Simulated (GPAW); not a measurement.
## S K ELNES/XANES of BaS3 (P-42_1m) from DFT

Aim: the near-edge shape at the S K edge of BaS3 (P-42_1m), and what the core hole does to it.

Program: GPAW 26.7.0. Level of theory: X-ray absorption from dipole matrix elements to empty bands, plane-wave PAW LDA. Results are calculated unless marked as measured.

### 1. Starting point

The structure is tetragonal, space group P-42_1m (No. 113). The conventional cell has a = 6.952 Å, b = 6.952 Å, c = 4.216 Å, α = 90.00°, β = 90.00°, γ = 90.00°. Ba has 12 S at 3.25 to 3.59 Å nearest. Nearest to S lie 1 S at 2.07 Å and 4 Ba at 3.25 to 3.38 Å. Nearest to S lie 2 S at 2.07 Å and 4 Ba at 3.59 Å. Farther neighbours and most contacts between anions are not listed.

Structure file:

```xyz
8
Lattice="6.9520 0.0000 0.0000 0.0000 6.9520 0.0000 0.0000 0.0000 4.2160" Properties=species:S:1:pos:R:3 pbc="T T T"
Ba    0.0000    0.0000    0.0000
Ba    3.4760    3.4760    0.0000
S     1.2366    4.7126    2.2126
S     2.2394    1.2366    2.0034
S     0.0000    3.4760    3.3243
S     3.4760    0.0000    0.8917
S     5.7153    2.2394    2.2126
S     4.7126    5.7153    2.0034
```

### 2. Ground state of the crystal

The ground state comes first: it tells whether the system has a gap, which decides how the excited electron is treated.

File scf.py:

```python
import numpy as np
from ase import Atoms
from ase.parallel import parprint, paropen
from gpaw import GPAW, PW, FermiDirac, Mixer, MixerDif, setup_paths
from gpaw.test import gen
setup_paths.insert(0, '.')
gen('S', name='nch1s', xcname='LDA', corehole=(1, 0, 0), write_xml=True)
from gpaw.mpi import world
world.barrier()

atoms = Atoms('Ba2S6',
    cell=[[6.95195505, 0, 0],
     [0, 6.95195505, 0],
     [0, 0, 4.21601149]],
    scaled_positions=[[0, 0, 0],
     [0.5, 0.5, 0],
     [0.17787913, 0.67787913, 0.52481284],
     [0.32212087, 0.17787913, 0.47518716],
     [0, 0.5, 0.7884904],
     [0.5, 0, 0.2115096],
     [0.82212087, 0.32212087, 0.52481284],
     [0.67787913, 0.82212087, 0.47518716]],
    pbc=True)
atoms.calc = calc = GPAW(legacy_gpaw=True, mode=PW(430), xc='LDA', setups={2: 'nch1s'},
    kpts={'size': (4, 4, 6), 'gamma': True}, occupations=FermiDirac(0.05),
    charge=0, mixer=Mixer(0.1, 5, 50), maxiter=150,
    convergence={'density': 0.0001}, txt='scf.txt')
energy = atoms.get_potential_energy() + calc.get_reference_energy()
ef = calc.get_fermi_level()
out = dict(energy=energy, fermi=ef, forces=atoms.get_forces().tolist())
parprint(f'all-electron energy {energy:.4f} eV, Fermi level {ef:.4f} eV')
ev = np.array([[calc.get_eigenvalues(k, s) for k in range(len(calc.get_ibz_k_points()))] for s in range(calc.get_number_of_spins())])
out['homo'], out['lumo'], out['counts'] = ev[ev < ef].max(), ev[ev > ef].min(), sorted(set((ev < ef).sum((0, 2)).tolist()))
out['filled'] = (ev[:, 0] < ef).sum(1).tolist()
import json
with paropen('out.json', 'w') as f:
    json.dump(out, f)
```

Launch:

```bash
> OMP_NUM_THREADS=1 mpirun -n 4 gpaw python scf.py
```

Numbers of over 12 decimals in the logs are rounded to 6 here.

The program printed:

```text
Input parameters:
  convergence: {density: 0.0001}
  kpts: {gamma: True,
         size: (4, 4, 6)}
  maxiter: 150
  mixer: {backend: pulay,
          beta: 0.1,
          method: separate,
          nmaxold: 5,
          weight: 50}
  mode: {ecut: 430.0,
         name: pw}
  occupations: {fixmagmom: False,
                name: fermi-dirac,
                width: 0.05}
  setups: {2: nch1s}

Initialize ...

[... PAW data sets ...]

Reference energy: -507163.050765  # eV

Spin-paired calculation

[... convergence settings ...]
Symmetries present (total): 1
  [... symmetry matrices ...]

96 k-points: 4 x 4 x 6 Monkhorst-Pack grid + [1/8,1/8,1/12]
52 k-points in the irreducible part of the Brillouin zone
       k-points in crystal coordinates                weights
   0:     0.00000000    0.00000000    0.00000000          1/96
   1:     0.00000000    0.00000000    0.16666667          2/96
   2:     0.00000000    0.00000000    0.33333333          2/96
   3:     0.00000000    0.00000000    0.50000000          1/96
   4:     0.00000000    0.25000000   -0.33333333          2/96
   5:     0.00000000    0.25000000   -0.16666667          2/96
   6:     0.00000000    0.25000000    0.00000000          2/96
   7:     0.00000000    0.25000000    0.16666667          2/96
   8:     0.00000000    0.25000000    0.33333333          2/96
   9:     0.00000000    0.25000000    0.50000000          2/96
          ...
  51:     0.50000000    0.50000000    0.50000000          1/96

Wave functions: Plane wave expansion
  Cutoff energy: 430.000 eV
  Number of coefficients (min, max): 4104, 4150
  Pulay-stress correction: 0.000000 eV/Ang^3 (de/decut=0.000000)
  Using FFTW library
  Wavefunction extrapolation:
    Improved wavefunction reuse through dual PAW basis

Occupation numbers: Fermi-Dirac:
  width: 0.0500  # eV

Eigensolver
   Davidson(niter=2)

Densities:
  Coarse grid: 35*35*21 grid
  Fine grid: 70*70*42 grid
  Total Charge: 0.000000

Density mixing:
  Method: separate
  Backend: pulay
  Linear mixing parameter: 0.1
  old densities: 5
  Width of damping distribution: 1.1
  Damping of long wavelength oscillations: 50

[... Hamiltonian set-up ...]
Number of atoms: 8
Number of atomic orbitals: 34
Number of bands in calculation: 34
Number of valence electrons: 56
Bands to converge: occupied

... initialized

Initializing position-dependent things.

Density initialized from atomic densities
Creating initial wave functions:
  34 bands from LCAO basis set

Positions:
   0 Ba     0.000000    0.000000    0.000000    ( 0.0000,  0.0000,  0.0000)
   1 Ba     3.475978    3.475978    0.000000    ( 0.0000,  0.0000,  0.0000)
   2 S      1.236608    4.712585    2.212617    ( 0.0000,  0.0000,  0.0000)
   3 S      2.239370    1.236608    2.003395    ( 0.0000,  0.0000,  0.0000)
   4 S      0.000000    3.475978    3.324285    ( 0.0000,  0.0000,  0.0000)
   5 S      3.475978    0.000000    0.891727    ( 0.0000,  0.0000,  0.0000)
   6 S      5.715347    2.239370    2.212617    ( 0.0000,  0.0000,  0.0000)
   7 S      4.712585    5.715347    2.003395    ( 0.0000,  0.0000,  0.0000)

Unit cell:
           periodic     x           y           z      points  spacing
  1. axis:    yes    6.951955    0.000000    0.000000    35     0.1986
  2. axis:    yes    0.000000    6.951955    0.000000    35     0.1986
  3. axis:    yes    0.000000    0.000000    4.216011    21     0.2008

  Lengths:   6.951955   6.951955   4.216011
  Angles:   90.000000  90.000000  90.000000

Effective grid spacing dv^(1/3) = 0.1993

iter:   1   -41.892962
iter:   2   -41.886642   -1.20  -1.07
iter:   3   -41.543016   -1.71  -1.15
iter:   4   -41.530453   -2.11  -1.39
iter:   5   -41.467312   -2.63  -1.70
iter:   6   -41.465519   -4.07  -2.27
iter:   7   -41.462639c  -3.62  -2.36
iter:   8   -41.462372c  -4.01  -2.75
iter:   9   -41.461591c  -4.59  -2.75
iter:  10   -41.461552c  -4.89  -3.02
iter:  11   -41.461453c  -5.61  -3.23
iter:  12   -41.461446c  -6.42  -3.48
iter:  13   -41.461437c  -6.23  -3.59
iter:  14   -41.461434c  -6.73  -3.80
iter:  15   -41.461434c  -7.72c -4.06c

Converged after 15 iterations.

Dipole moment: (-0.000000, 0.000000, 0.000000) |e|*Ang

Energy contributions relative to reference atoms: (reference = -507163.050765)

Kinetic:        +25.397943
Potential:      -22.750383
External:        +0.000000
XC:             -44.186522
Entropy (-ST):   -0.000000
Local:           +0.077528
SIC:             +0.000000
--------------------------
Free energy:    -41.461434
Extrapolated:   -41.461434

Showing only first 2 kpts
 Kpt  Band  Eigenvalues  Occupancy
  0    26      5.69292    1.99999
  0    27      5.69292    1.99999
  0    28      6.97597    0.00000
  0    29      7.00636    0.00000

  1    26      5.49743    2.00000
  1    27      5.49743    2.00000
  1    28      6.93639    0.00001
  1    29      7.36069    0.00000

Fermi level: 6.31973

Gap: 1.243 eV
Transition (v -> c):
  (s=0, k=0, n=27, [0.00, 0.00, 0.00]) -> (s=0, k=1, n=28, [0.00, 0.00, 0.17])
Direct/indirect transitions are different
Direct gap: 1.283 eV
Transition at: (s=0, k=0, n=27, [0.00, 0.00, 0.00])

Forces in eV/Ang:
  0 Ba   -0.00000    0.00000    0.00000
  1 Ba    0.00000   -0.00000    0.00000
  2 S     0.13576    0.13571   -0.08804
  3 S    -0.13571    0.13576    0.08804
  4 S    -0.00000   -0.00000    0.17321
  5 S     0.00000    0.00000   -0.17321
  6 S    -0.13576   -0.13571   -0.08804
  7 S     0.13571   -0.13576    0.08804
Scalar-relativistic atomic LDA calculation for S (Sulfur, Z=16)
Core hole in 1s state (1s occupation: 2.0)
450 radial gridpoints.
|------------------------------------------------|
|------------------------------------------------|
[... the atom generator's iteration count ...]

Energy contributions:
-------------------------
Kinetic:     +398.923399
XC:           -24.210329
Potential:   -772.509196
-------------------------
Total:       -397.796126

state      eigenvalue         ekin         rmax
-----------------------------------------------
1s^2.0 :   -88.078630   121.519046        0.063
2s^2.0 :    -7.745453    18.438857        0.389
2p^6.0 :    -5.751715    17.606302        0.325
3s^2.0 :    -0.634959     2.788351        1.406
3p^4.0 :    -0.261139     1.948270        1.598
-----------------------------------------------
(units: Bohr and Hartree)

Generating PAW setup
Kinetic energy of the core from tauc = 386.637961
Cutoffs:
rc(s)=1.840
rc(p)=1.850
rc(d)=1.700
rc(vbar)=1.720
rc(comp)=1.430
rc(nct)=1.850

Kinetic energy of the core states: 385.553617
Charge: 0.0
Core electrons: 10.0
Valence electrons: 6.0
Pseudo-core charge: 0.059824
Shape function alpha=4.890
Pseudo-electron charge 6.430847
state    eigenvalue         norm
--------------------------------
3s(2) :    -0.634959     1.191395
*s    :     0.365041
3p(4) :    -0.261139     0.997058
*p    :     0.738861
*d    :     0.000000
--------------------------------

Diagonalizing with gridspacing h=0.050

state   all-electron     PAW
-------------------------------
3s:      -0.634959    -0.635587
3p:      -0.261139    -0.261554
*d:                    0.043150
*f:                    0.074695
-------------------------------
all-electron energy -507204.5122 eV, Fermi level 6.3197 eV
```

It took 38 s on 4 MPI ranks of Arm Neoverse V2, shared host; peak memory 0.25 GiB.

The mesh shows a gap of 1.24 eV, so the hole is first treated in a charged cell, without the excited electron.

### 3. Spectrum without a core hole, S atom 3

This cheap baseline ignores the attraction of the hole: it shows the absorber's empty states as they are in the ground state. The data set with a hole of occupation 0 only carries the core orbital.

The absorber has 1 S at 2.07 Å, 2 Ba at 3.25 Å, 2 Ba at 3.38 Å, 2 S at 3.43 to 3.50 Å and 5 S at 3.56 to 3.62 Å (12-fold, site symmetry m).

File xas.py:

```python
import numpy as np
from ase import Atoms
from ase.parallel import parprint, paropen
from gpaw import GPAW, PW, FermiDirac, Mixer, MixerDif, setup_paths
from gpaw.test import gen
setup_paths.insert(0, '.')
gen('S', name='nch1s', xcname='LDA', corehole=(1, 0, 0), write_xml=True)
from gpaw.mpi import world
world.barrier()

atoms = Atoms('Ba2S6',
    cell=[[6.95195505, 0, 0],
     [0, 6.95195505, 0],
     [0, 0, 4.21601149]],
    scaled_positions=[[0, 0, 0],
     [0.5, 0.5, 0],
     [0.17787913, 0.67787913, 0.52481284],
     [0.32212087, 0.17787913, 0.47518716],
     [0, 0.5, 0.7884904],
     [0.5, 0, 0.2115096],
     [0.82212087, 0.32212087, 0.52481284],
     [0.67787913, 0.82212087, 0.47518716]],
    pbc=True)
atoms.calc = calc = GPAW(legacy_gpaw=True, mode=PW(430), xc='LDA', setups={2: 'nch1s'},
    kpts={'size': (4, 4, 6), 'gamma': True}, occupations=FermiDirac(0.02),
    charge=0, mixer=Mixer(0.1, 5, 50), maxiter=150,
    convergence={'density': 0.0001}, txt='scf.txt')
energy = atoms.get_potential_energy() + calc.get_reference_energy()
ef = calc.get_fermi_level()
out = dict(energy=energy, fermi=ef, forces=atoms.get_forces().tolist())
parprint(f'all-electron energy {energy:.4f} eV, Fermi level {ef:.4f} eV')
ev = np.array([[calc.get_eigenvalues(k, s) for k in range(len(calc.get_ibz_k_points()))] for s in range(calc.get_number_of_spins())])
out['homo'], out['lumo'], out['counts'] = ev[ev < ef].max(), ev[ev > ef].min(), sorted(set((ev < ef).sum((0, 2)).tolist()))
out['filled'] = (ev[:, 0] < ef).sum(1).tolist()

from ase.units import Ha
from gpaw.xas import dipole_matrix_elements
nb = int(calc.get_number_of_electrons() / 2) + 124
top, nb = nb, nb + 8 + nb // 12
nscf = calc.fixed_density(kpts={'size': (4, 4, 5), 'gamma': True}, nbands=nb,
    convergence={'bands': top, 'eigenstates': 1e-5}, maxiter=60, txt='nscf.txt')
cell = atoms.cell.array
ops = [cell.T @ U.T @ np.linalg.inv(cell.T) for U in nscf.wfs.kd.symmetry.op_scc]
filled = [28]  # bands filled in the ground state, by spin
E = np.arange(-25, 34, 0.1)
fwhm = np.interp(E, [4, 25], [0.9, 3.5])
Y, X, zero, highest = 0, 0, 1e9, 1e9
for spin in range(nscf.get_number_of_spins()):
    wfs = nscf.wfs
    A = dipole_matrix_elements(wfs.setups[2])
    eps = np.zeros((wfs.kd.nibzkpts, nb))
    d = np.zeros((3, A.shape[1], wfs.kd.nibzkpts, nb), complex)
    for kpt in wfs.kpt_u:
        if kpt.s == spin and 2 in kpt.P_ani:
            eps[kpt.k] = kpt.eps_n * Ha
            d[:, :, kpt.k] = (kpt.weight * wfs.nspins / 2) ** 0.5 * np.inner(A, kpt.P_ani[2])
    world.sum(eps)
    world.sum(d)
    T = np.einsum('amkn,bmkn->abkn', d, d.conj()).real
    T = sum(np.einsum('ai,ijkn,bj->abkn', R, T, R) for R in ops) / len(ops)
    empty = np.ones_like(eps, bool) & (np.arange(nb) >= filled[spin])
    zero, highest = min(zero, eps[empty].min()), min(highest, eps[:, top - 1].min())
    lines = [(eps, T, empty)] if spin == 0 else lines + [(eps, T, empty)]
for eps, T, empty in lines:
    f = np.einsum('aakn->akn', T).reshape(3, -1)
    x = eps.ravel() - zero
    w = np.interp(x, E, fwhm) / 2.35482
    g = np.exp(-0.5 * ((E[:, None] - x) / w) ** 2) / (w * (2 * np.pi) ** 0.5)
    Y = Y + (f * empty.ravel()) @ g.T
    X = X + (f * ~empty.ravel()) @ g.T
out.update(E=E.round(2).tolist(), xas=Y.tolist(), xes=X.tolist(), zero=zero, valid=highest - zero, nk=len(eps), nb=nb)
for i in range(0, len(E), 10):
    parprint(f'{E[i]:7.2f}', *(f'{v:10.3e}' for v in Y[:, i]))
import json
with paropen('out.json', 'w') as f:
    json.dump(out, f)
```

Launch:

```bash
> OMP_NUM_THREADS=1 mpirun -n 4 gpaw python xas.py
```

The program printed:

```text
Input parameters:
  convergence: {density: 0.0001}
  kpts: {gamma: True,
         size: (4, 4, 6)}
  maxiter: 150
  mixer: {backend: pulay,
          beta: 0.1,
          method: separate,
          nmaxold: 5,
          weight: 50}
  mode: {ecut: 430.0,
         name: pw}
  occupations: {fixmagmom: False,
                name: fermi-dirac,
                width: 0.02}
  setups: {2: nch1s}

Initialize ...

[...]
*p    :     0.738861
*d    :     0.000000
--------------------------------

Diagonalizing with gridspacing h=0.050

state   all-electron     PAW
-------------------------------
3s:      -0.634959    -0.635587
3p:      -0.261139    -0.261554
*d:                    0.043150
*f:                    0.074695
-------------------------------
all-electron energy -507204.5122 eV, Fermi level 6.2921 eV
[...]
32.00  2.286e-06  2.286e-06  2.119e-06
  33.00  2.342e-06  2.342e-06  2.155e-06
[key lines of the parts left out:]
Converged after 15 iterations.
Dipole moment: (-0.000000, 0.000000, 0.000000) |e|*Ang
Free energy:    -41.461434
Fermi level: 6.29212
```

It took 3.4 min on 4 MPI ranks; peak memory 0.49 GiB.

The S K spectrum, S atom 3, no core hole (energy from the lowest empty level; intensity scaled to a mean of 1 over the first 20 eV; polarised curves are means over the symmetry-equivalent atoms):

| E (eV) | isotropic | ε ⊥ c | ε ∥ c |
| --- | --- | --- | --- |
| -2.00 | 0.00 | 0.00 | 0.00 |
| -1.25 | 0.00 | 0.00 | 0.00 |
| -0.50 | 0.05 | 0.06 | 0.02 |
| 0.25 | 0.86 | 1.12 | 0.34 |
| 1.00 | 2.01 | 2.48 | 1.07 |
| 1.75 | 1.47 | 1.43 | 1.55 |
| 2.50 | 0.60 | 0.65 | 0.49 |
| 3.25 | 0.93 | 0.89 | 1.00 |
| 4.00 | 1.61 | 1.47 | 1.89 |
| 4.75 | 1.45 | 1.37 | 1.62 |
| 5.50 | 1.14 | 1.09 | 1.24 |
| 6.25 | 0.92 | 0.87 | 1.02 |
| 7.00 | 0.91 | 0.89 | 0.94 |
| 7.75 | 0.96 | 1.01 | 0.88 |
| 8.50 | 0.95 | 1.04 | 0.77 |
| 9.25 | 0.87 | 0.92 | 0.76 |
| 10.00 | 0.84 | 0.84 | 0.86 |
| 10.75 | 0.87 | 0.82 | 0.96 |
| 11.50 | 0.86 | 0.81 | 0.96 |
| 12.25 | 0.82 | 0.81 | 0.84 |
| 13.00 | 0.79 | 0.82 | 0.72 |
| 13.75 | 0.77 | 0.81 | 0.67 |
| 14.50 | 0.77 | 0.78 | 0.74 |
| 15.25 | 0.81 | 0.79 | 0.86 |
| 16.00 | 0.89 | 0.84 | 0.97 |
| 16.75 | 0.95 | 0.92 | 1.00 |
| 17.50 | 0.98 | 0.98 | 0.98 |
| 18.25 | 0.98 | 1.00 | 0.95 |
| 19.00 | 0.96 | 0.98 | 0.91 |
| 19.75 | 0.91 | 0.94 | 0.86 |
| 20.50 | 0.86 | 0.90 | 0.80 |
| 21.25 | 0.81 | 0.84 | 0.76 |
| 22.00 | 0.76 | 0.78 | 0.73 |
| 22.75 | 0.72 | 0.72 | 0.72 |
| 23.50 | 0.70 | 0.68 | 0.73 |
| 24.25 | 0.69 | 0.66 | 0.75 |
| 25.00 | 0.70 | 0.66 | 0.78 |
| 25.75 | 0.73 | 0.69 | 0.81 |
| 26.50 | 0.77 | 0.73 | 0.85 |
| 27.25 | 0.81 | 0.78 | 0.88 |
| 28.00 | 0.83 | 0.81 | 0.88 |
| 28.75 | 0.82 | 0.80 | 0.84 |
| 29.50 | 0.77 | 0.77 | 0.78 |
| 30.25 | 0.72 | 0.73 | 0.72 |

Main maxima below 24 eV (height): 1.1 eV (2.03), 4.1 eV (1.62), 8.0 eV (0.97) and 17.9 eV (0.98). A K edge sees empty p states on the absorber.

The same matrix elements for filled bands give the S K emission of S atom 3 (ground-state approximation; energy from the lowest empty level, largest value 1):

| E (eV) | emission |
| --- | --- |
| -24.00 | 0.00 |
| -23.25 | 0.00 |
| -22.50 | 0.00 |
| -21.75 | 0.00 |
| -21.00 | 0.00 |
| -20.25 | 0.00 |
| -19.50 | 0.00 |
| -18.75 | 0.00 |
| -18.00 | 0.00 |
| -17.25 | 0.02 |
| -16.50 | 0.02 |
| -15.75 | 0.00 |
| -15.00 | 0.00 |
| -14.25 | 0.01 |
| -13.50 | 0.01 |
| -12.75 | 0.01 |
| -12.00 | 0.00 |
| -11.25 | 0.02 |
| -10.50 | 0.01 |
| -9.75 | 0.00 |
| -9.00 | 0.00 |
| -8.25 | 0.00 |
| -7.50 | 0.07 |
| -6.75 | 0.29 |
| -6.00 | 0.21 |
| -5.25 | 0.24 |
| -4.50 | 0.16 |
| -3.75 | 0.52 |
| -3.00 | 1.00 |
| -2.25 | 0.37 |
| -1.50 | 0.30 |
| -0.75 | 0.03 |
| 0.00 | 0.00 |
| 0.75 | 0.00 |
| 1.50 | 0.00 |
| 2.25 | 0.00 |
| 3.00 | 0.00 |

Emission maxima: -6.8 eV (0.30) and -3.0 eV (1.00).

(Part 1 of 4 ends here.)

[Banner, clock and machine lines of the logs are left out without a mark of their own.]

[Logs are printed without paths, hosts, clocks, repeated set-up lines and the standing remarks that a program may print on its own settings, such as how far it seeks lower states.]

[Hosts, paths, dates, database ids (printed as entryN), source tags and the programs' standing remarks are cut or masked in the printed files.]

[Lists of maxima count a maximum above −3 eV only where it reaches 4 % of the highest in the window and stands out from its surroundings by 2 % of it (1.5 % where it reaches 55 %); shoulders and weaker maxima are passed over, and of the rest the first, up to two pre-edge ones and the few strongest are named.]
